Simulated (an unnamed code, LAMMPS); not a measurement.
**A ladder of settings on liquid mixture of methyl acetate and ethanol at 300 K (83 atoms)**

Aim: see how far forces, energy, pressure and gap of liquid mixture of methyl acetate and ethanol at 300 K (83 atoms) move when the settings change, and what each change costs. A setting counts as converged where the r.m.s. difference of forces stays under 1 % of the r.m.s. force.

Program: the unnamed code. Level of theory: Kohn-Sham DFT, PBE+D4, PAW (set soft_2), plane waves. Results are calculated unless marked as measured.

Report form: the programs' logs are mostly left out.

**1. The starting structure**

The cell holds 83 atoms: 19 C, 10 O and 54 H. Cell: a = 9.681 Å, b = 9.681 Å, c = 9.681 Å, α = 90.0°, β = 90.0°, γ = 90.0°. 1 methyl acetate, 8 ethanol placed at random, at 0.81 g/cm³; overlaps pushed apart, then 10 ps at 450 K with MMFF94 bonds, angles, torsions, charges and radii (Halgren, J. Comput. Chem. 17, 490 (1996)) in harmonic and 12-6 forms. Snapshot after 20 ps at 300 K and fixed volume.

Limits known from the start: The network of contacts between molecules at the start is that of the classical potential that made the cell, and needn't be the one that DFT or experiment would give. The density was typed from a rule of thumb and may lie off the real one at this temperature. Only the Γ point is sampled, in a cell whose shortest periodic width is 10 Å.

**2. How the cell was made**

A classical potential supplies the starting structure, since it reaches far longer times than DFT.

This step: classical MD, MMFF94 bonds, angles, torsions, charges and radii (Halgren, J. Comput. Chem. 17, 490 (1996)) in harmonic and 12-6 forms (LAMMPS 22 Jul 2025 - Update 4).

Input file in.lmp:

```
# liquid mixture of methyl acetate and ethanol
units real
atom_style full
boundary p p p
bond_style harmonic
angle_style harmonic
dihedral_style opls
improper_style harmonic
special_bonds lj 0 0 0.5 coul 0 0 0.75
read_data data.lmp
neigh_modify delay 0 every 1 check yes one 4000
comm_modify cutoff 12.0
timestep 0.5
thermo_style custom step time temp pe press density
thermo_modify norm yes
# push overlapping molecules apart
pair_style soft 2.6
pair_coeff * * 0.0
variable a equal ramp(1,60)
fix ad all adapt 1 pair soft a * * v_a
velocity all create 450 200369 mom yes dist gaussian
fix lim all nve/limit 0.03
fix lan all langevin 450 450 50 200370 zero yes
thermo 1000
run 3000 post no
unfix ad
pair_style lj/cut/coul/long 8.7
pair_modify mix arithmetic tail yes
pair_coeff 1 1 0.0678 3.3680   # C
pair_coeff 2 2 0.0678 3.4070   # C
pair_coeff 3 3 0.0763 2.9870   # O
pair_coeff 4 4 0.0763 3.0430   # O
pair_coeff 5 5 0.0216 2.5400   # H
pair_coeff 6 6 0.0100 1.2000   # H
# [... 18 lines left out ...]
compute msd all msd com yes
thermo 5000
fix md all nvt temp 300 300 100
run 20000 post no
print "== T300: mean square displacement over the hold $(c_msd[4]:%.2f) A^2"
unfix md
uncompute msd
write_dump all custom T300.dump id type xs ys zs modify sort id
```

Command:

```
$ lmp -in in.lmp -log none -nocite
```

The input also reads data.lmp (atoms, bonds and types; not printed here).

**3. Plane-wave single point**

The first run fixes the reference, at a cutoff of 420 eV.

Input file input.yaml:

```yaml
crystal:
  lattice:
    - [9.68134, 0.0, 0.0]
    - [0.0, 9.68134, 0.0]
    - [0.0, 0.0, 9.68134]
  atoms:
    - { symbol: C, position: [0.78189, 0.01867, 0.25549] }
    - { symbol: C, position: [0.74856, 0.93565, 0.37604] }
    - { symbol: O, position: [0.76729, 0.9849, 0.49162] }
    - { symbol: O, position: [0.69092, 0.80638, 0.35047] }
    - { symbol: C, position: [0.6477, 0.75217, 0.48352] }
    - { symbol: H, position: [0.8228, 0.95222, 0.17604] }
    - { symbol: H, position: [0.6903, 0.06206, 0.21816] }
    - { symbol: H, position: [0.85925, 0.10298, 0.27862] }
[... 71 atom lines left out ...]
    - { symbol: H, position: [0.36918, 0.30393, 0.37422] }
    - { symbol: H, position: [0.54612, 0.4414, 0.21187] }
    - { symbol: H, position: [0.53297, 0.26606, 0.17312] }
    - { symbol: H, position: [0.31895, 0.43801, 0.06703] }
kpoints:
  mp_grid: { grid: [1, 1, 1] }
hamiltonian:
  xc: pbe
  dispersion: d4
scf:
  occupations: { method: fermi_dirac, width: 0.05 }
output:
  forces: true
  stress: true
  populations: true
  dos:
    method: { smearing: { sigma: 0.1 } }
    de: 0.1
    projected: { site_lists: { C: [C], H: [H], O: [O] } }
  eigenvalues: true
  write_density: true
  write_potential: true
  volumetric_format: npy
```

Command:

```
$ dft run input.yaml --threads 4 --pin off --max-ram 8192MiB --backend cpu --events-out ev --progress --plain --runs-dir out
```

Run time: 24 s. Hardware: 4 threads of Arm Neoverse N1, shared host; peak memory 0.87 GiB.

The program notes that the exchange-correlation potential is rough where the density is thin.

The run gave:

| Item | Value |
| --- | --- |
| free energy | -11305.6534 eV |
| free energy per atom | -136.2127 eV/atom |
| SCF cycles | 9 |
| pressure | 2.425 GPa |
| r.m.s. force component | 0.8797 eV/Å |
| longest force | 3.155 eV/Å |
| Fermi energy | 0.2507 eV |
| gap (highest filled to lowest empty level) | 4.184 eV |
| spilling of the projection | 0.01402 |

The r.m.s. force component of 0.88 eV/Å and the pressure of 2.4 GPa set the scale for the differences below.

**4. Support functions low**

The cell is solved in localised support functions.

This step: Kohn-Sham DFT, PBE+D4, PAW (set soft_2), localised support functions (low) (unnamed code).

input.yaml, the sections that differ from step 3:

```yaml
scf:
  occupations: { method: fermi_dirac, width: 0.05 }
  eigensolver: { kind: { support_functions: { accuracy: low } } }
  max_iter: 150
output:
  forces: true
  stress: true
  populations: true
  dos:
    method: { smearing: { sigma: 0.08 } }
    de: 0.1
    projected: { site_lists: { C: [C], H: [H], O: [O] } }
  eigenvalues: true
# crystal, kpoints, hamiltonian: as in step 3
```

Wall time 2.6 min (4 threads); peak memory 1.6 GiB; 7.7 min of CPU time.

The program notes that the band table was not solved further than the SCF left it and it switched symmetry off.

Keys that differ from the reference: support_functions.accuracy = "low" and scf.max_iter = 150.

Forces differ from the reference by 8.2 meV/Å r.m.s., 0.93 % of their size, within a tolerance of 1 %; the energy by -4.1 meV/atom and the pressure by -0.043 GPa. It took 2.6 min and 12 cycles; the reference's time can't be set against it, since the two runs asked for unlike analyses.

**5. JTH PAW set (1380 eV)**

The potentials are swapped, which tests an error that a higher cutoff doesn't remove. Both sets freeze the same number of core electrons. Besides, the cutoff goes from 420 to 1380 eV.

This step: Kohn-Sham DFT, PBE+D4, PAW (jth set), plane waves (unnamed code).

input.yaml, the sections that differ from step 4:

```yaml
hamiltonian:
  xc: pbe
  dispersion: d4
  pseudopotentials: { kind: paw, source: jth }
scf:
  occupations: { method: fermi_dirac, width: 0.05 }
output:
  forces: true
  stress: true
  populations: intrinsic
  dos:
    method: { smearing: { sigma: 0.08 } }
    de: 0.1
    projected: { site_lists: { C: [C], H: [H], O: [O] } }
  eigenvalues: true
# crystal, kpoints: as in step 4
```

The job ended after 2.3 min (4 threads; peak memory 6.9 GiB).

Notices of the run: radial quadrature taken.

Keys that differ from the reference: hamiltonian.pseudopotentials.kind = "paw" and hamiltonian.pseudopotentials.source = "jth".

Forces differ from the reference by 25 meV/Å r.m.s., 2.9 % of their size; the gap by -0.017 eV. It took 2.3 min and 12 cycles; the reference's time can't be set against it, since the two runs asked for unlike analyses.

**6. Cutoff 200 eV**

The basis is cut, and this run measures the price in accuracy. It goes from 420 to 200 eV.

This step: Kohn-Sham DFT, PBE+D4, PAW (set soft_2), plane waves (unnamed code).

input.yaml, the sections that differ from step 5:

```yaml
hamiltonian:
  xc: pbe
  dispersion: d4
output:
  forces: true
  stress: true
  populations: true
  dos:
    method: { smearing: { sigma: 0.1 } }
    de: 0.1
    projected: { site_lists: { C: [C], H: [H], O: [O] } }
  eigenvalues: true
basis:
  ecutwfc: "200 eV"
# crystal, kpoints, scf: as in step 5
```

Wall time 11 s (4 threads); peak memory 0.42 GiB.

The program notes that the cutoff lies under the one recommended for these potentials.

Forces differ from the reference by 679 meV/Å r.m.s., 77 % of their size, far over a tolerance of 1 %; the energy by +1346 meV/atom, the pressure by +1.5 GPa and the gap by +0.14 eV. The setting is coarser than the default on purpose.

**7. Dispersion D3(BJ)+ATM**

One dispersion term is swapped for another; the reference holds D4. Such a term doesn't depend on the density, so the levels stay.

This step: Kohn-Sham DFT, PBE+D3(BJ) with three-body term, PAW (set soft_2), plane waves (unnamed code).

input.yaml, the sections that differ from step 6:

```yaml
hamiltonian:
  xc: pbe
  dispersion: d3bjatm
output:
  forces: true
  stress: true
  populations: true
  dos:
    method: { smearing: { sigma: 0.15 } }
    de: 0.1
    projected: { site_lists: { C: [C], H: [H], O: [O] } }
  eigenvalues: true
# crystal, kpoints, scf: as in step 6
# basis: removed
```

Run time: 20 s. Hardware: 4 threads; peak memory 0.87 GiB; 53 s of CPU time.

Forces differ from the reference by 2.8 meV/Å r.m.s., 0.31 % of their size; the pressure by -0.023 GPa.

**8. Support functions high**

With localised support functions most steps grow linearly with size, though the diagonalisation grows faster unless the density matrix is cut; this run measures error and cost at this size. Besides, the program derives a nominal cutoff of 631 eV for this run, against the reference's 420.

This step: Kohn-Sham DFT, PBE+D4, PAW (set soft_2), localised support functions (high) (unnamed code).

Edit input.yaml of step 7 so:

```diff
@@ -11,5 +11,7 @@
   xc: pbe
-  dispersion: d3bjatm
+  dispersion: d4
 scf:
   occupations: { method: fermi_dirac, width: 0.05 }
+  eigensolver: { kind: { support_functions: { accuracy: high } } }
+  max_iter: 150
 output:
```

Elapsed: 31 min, on 4 threads; peak memory 7.5 GiB.

The program notes that no search for missed states was made.

Keys that differ from the reference: support_functions.accuracy = "high" and scf.max_iter = 150.

Forces differ from the reference by 8.3 meV/Å r.m.s., 0.94 % of their size, within a tolerance of 1 %; the energy by -4.1 meV/atom and the pressure by -0.044 GPa. It took 31 min and 48 cycles; the reference's time can't be set against it, since the two runs asked for unlike analyses.

**9. Functional BLYP+D4**

BLYP pairs Becke exchange with LYP correlation, a common choice for molecules and liquids; it tends to underbind solids. Besides, the parameters of the dispersion term change with the functional.

This step: Kohn-Sham DFT, BLYP+D4, PAW (set soft_2), plane waves (unnamed code).

Edit input.yaml of step 8 so:

```diff
@@ -10,3 +10,3 @@
 hamiltonian:
-  xc: pbe
+  xc: blyp
   dispersion: d4
@@ -14,4 +14,2 @@
   occupations: { method: fermi_dirac, width: 0.05 }
-  eigensolver: { kind: { support_functions: { accuracy: high } } }
-  max_iter: 150
 output:
```

It took 44 s on 4 threads; peak memory 0.88 GiB; 78 s of CPU time.

Forces differ from the reference by 126 meV/Å r.m.s., 14 % of their size; the pressure by +0.070 GPa and the gap by +0.017 eV. It took 44 s and 13 cycles; the reference's time can't be set against it, since the two runs asked for unlike analyses.

**10. Changed: scf.convergence.dr2_threshold = 1e-05**

Changed here: scf.convergence.dr2_threshold = 1e-05.

This step: Kohn-Sham DFT, PBE+D4, PAW (set soft_2), plane waves (unnamed code).

input.yaml, the sections that differ from step 9:

```yaml
hamiltonian:
  xc: pbe
  dispersion: d4
scf:
  occupations: { method: fermi_dirac, width: 0.05 }
  convergence: { dr2_threshold: 1.0e-05 }
output:
  forces: true
  stress: true
  populations: true
  dos:
    method: { smearing: { sigma: 0.08 } }
    de: 0.1
    projected: { site_lists: { C: [C], H: [H], O: [O] } }
  eigenvalues: true
# crystal, kpoints: as in step 9
```

Wall time 25 s (4 threads); peak memory 0.86 GiB.

The program notes that the SCF threshold is loose for forces and the SCF threshold is loose for the stress.

Forces differ from the reference by 0.15 meV/Å r.m.s., 0.017 % of their size, well within a tolerance of 1 %.

**11. What each setting buys**

Each row is set against the plane-wave reference (Kohn-Sham DFT, PBE+D4, PAW (set soft_2), plane waves; r.m.s. force component 0.880 eV/Å). Energies are set beside the reference only for runs with its functional, potentials and electron count. The program adds a Pulay correction for the finite basis to its stress, so pressure follows the cutoff otherwise than in a code without one. Times are for 4 threads of Arm Neoverse N1, shared host. The reference's time includes grids, which some other runs skip.

```
                                  run  Δ force, r.m.s. (meV/Å)  share of r.m.s. force (%)  Δ energy (meV/atom)  Δ pressure (GPa)  Δ gap (eV)  cycles     time  host memory (GiB)
                            reference                        -                          -                    -                 -           -       9     24 s               0.87
                support functions low                     8.21                      0.933                -4.06           -0.0425      2.0e-4      12  2.6 min                1.6
                JTH PAW set (1380 eV)                     25.1                       2.85                    -            0.0141      -0.017      12  2.3 min                6.9
                        cutoff 200 eV                      679                       77.2                 1346              1.47       0.139      11     11 s               0.42
                dispersion D3(BJ)+ATM                     2.76                      0.314                    -           -0.0232           0       9     20 s               0.87
               support functions high                     8.27                      0.940                -4.11           -0.0441           0      48   31 min                7.5
                   functional BLYP+D4                      126                       14.4                    -            0.0698      0.0169      13     44 s               0.88
scf.convergence.dr2_threshold = 1e-05                    0.148                     0.0168                    0           -1.0e-4      4.0e-4       7     25 s               0.86
```

**12. What the reference run shows**

The comparisons rest on this run, so its electronic structure is set out here.

Neighbours are counted within 1.34 Å (H-C), 1.21 Å (H-O), 1.85 Å (C-C), 1.73 Å (C-O).

Length of the force by element and coordination:

```
element  coordination  atoms  mean length of the force (eV/Å)  spread  least   most
      C           all     19                             1.81   0.583  0.773   2.76
      C             3      1                            0.833       0  0.833  0.833
      C             4     18                             1.87   0.550  0.773   2.76
      H           all     54                             1.09   0.678  0.102   2.96
      O           all     10                             1.58   0.990  0.321   3.15
      O             1      1                            0.815       0  0.815  0.815
      O             2      9                             1.67    1.01  0.321   3.15
```

Löwdin charges by element and coordination (they lack the spilled electrons, 0.032 e an atom on average):

```
element  coordination  atoms  mean charge (e)  spread   least     most
      C           all     19           -0.223   0.276  -0.490    0.581
      C             3      1            0.581       0   0.581    0.581
      C             4     18           -0.268   0.206  -0.490  -0.0307
      H           all     54            0.218  0.0727   0.157    0.407
      O           all     10           -0.487  0.0809  -0.544   -0.275
      O             1      1           -0.401       0  -0.401   -0.401
      O             2      9           -0.496  0.0797  -0.544   -0.275
```

States in the cell by windows of 1 eV, zero at the Fermi level; the larger projections on atomic orbitals stand beside the total:

```
from (eV)  to (eV)  total   C p  H s   O p
      -10       -9    8.0   2.5  1.6   3.2
       -9       -8   12.5   5.3  2.4   4.0
       -8       -7   24.3  12.5  5.3   5.4
       -7       -6   15.3   8.5  2.9   3.3
       -6       -5   27.9  13.6  8.0   5.4
       -5       -4   18.7   7.3  5.3   5.4
       -4       -3    9.3   2.1  1.8   5.0
       -3       -2   16.0   2.1  1.9  11.6
       -2       -1    0.1   0.0  0.0   0.0
       -1        1    0.0   0.0  0.0   0.0
        1        2    0.5   0.2  0.1   0.2
        2        3    3.5   1.0  1.0   0.5
        3        4   11.0   1.4  3.9   0.2
        4        5   19.5   3.1  5.9   0.5
```

Between -25 and -10 eV lie 58 more states.

The levels nearest the highest filled one (over half full), pooled over k-points and spins:

```
level less the highest filled one (eV)  occupation
                                -0.514           2
                                -0.312           2
                                -0.265           2
                                -0.239           2
                                -0.132           2
                                     0           2
                                  4.18           0
                                  4.69           0
                                  5.39           0
                                  5.42           0
                                  5.69           0
                                  5.77           0
```

Electrostatic potential energy in the ac plane at fractional y = 0.049, with atoms of H and C and O within 0.2 Å of it. With pseudopotentials it is smooth inside the atoms' cores, unlike the true potential.

Values in eV, 13 rows by 16 columns, each cell a mean:
```
  2   2   3   3   3   3   3   4   4   4   4   4   2   0   0   2
  3   3   3   1  -1  -2  -2   0   3   4   3   2 -11 -35 -20   0
  3   1 -16 -16 -30 -23 -22 -27   0  -2  -7  -1  -8 -27 -20  -1
  3   2 -11  -9 -16  -4   0   0   2 -27 -38  -7   1   1 -10  -1
  4   3   3   3   2   2   3   4   4  -4 -22 -18   2   4   3   3
  4   4   4   4   3  -2   1   4   4   4   1   0   1   4   4   4
  4   4   4   4   4   3   3   4   4   4   4  -1 -12   2   4   4
  4   4   4   4   4   4   4   4   4   4   3   1   0   3   4   4
  4   4   4   4   4   4   4   4   4   3   2  -1  -8  -3   2   3
  4   4   4   3   0  -1   3   4   4   3  -4 -20 -38 -23  -1   3
  3   3   2  -8 -24  -9   3   4   4   3  -5 -14 -11  -4   3   4
  3   1   0 -17 -38 -21  -1   3   4   3   3   3   3   3   4   4
  1  -4   1   0  -3 -12  -5   3   4   4   4   4   4   4   4   3
```
Columns run along a (9.7 Å; values clipped at the 3rd and 97th percentile), rows up along c (9.7 Å). Atoms in or near the plane, at fractional coordinates: H at (0.69, 0.22), C at (0.27, 0.13), C at (0.84, 0.84), O at (0.63, 0.72), H at (0.68, 0.64), H at (0.16, 0.77), H at (0.45, 0.80).

(Continued in part 2 of 2.)

[Logs are printed without paths, hosts, clocks, repeated set-up lines and the standing remarks that a program may print on its own settings, such as how far it seeks lower states.]

[Hosts, paths, dates, database ids (printed as entryN), source tags and the programs' standing remarks are cut or masked in the printed files.]

[The MMFF94 radii named for the starting cell were scaled by 0.96; in molecules described by MMFF94, hydrogen bound to N, O or S took a small fixed 12-6 site in their place.]
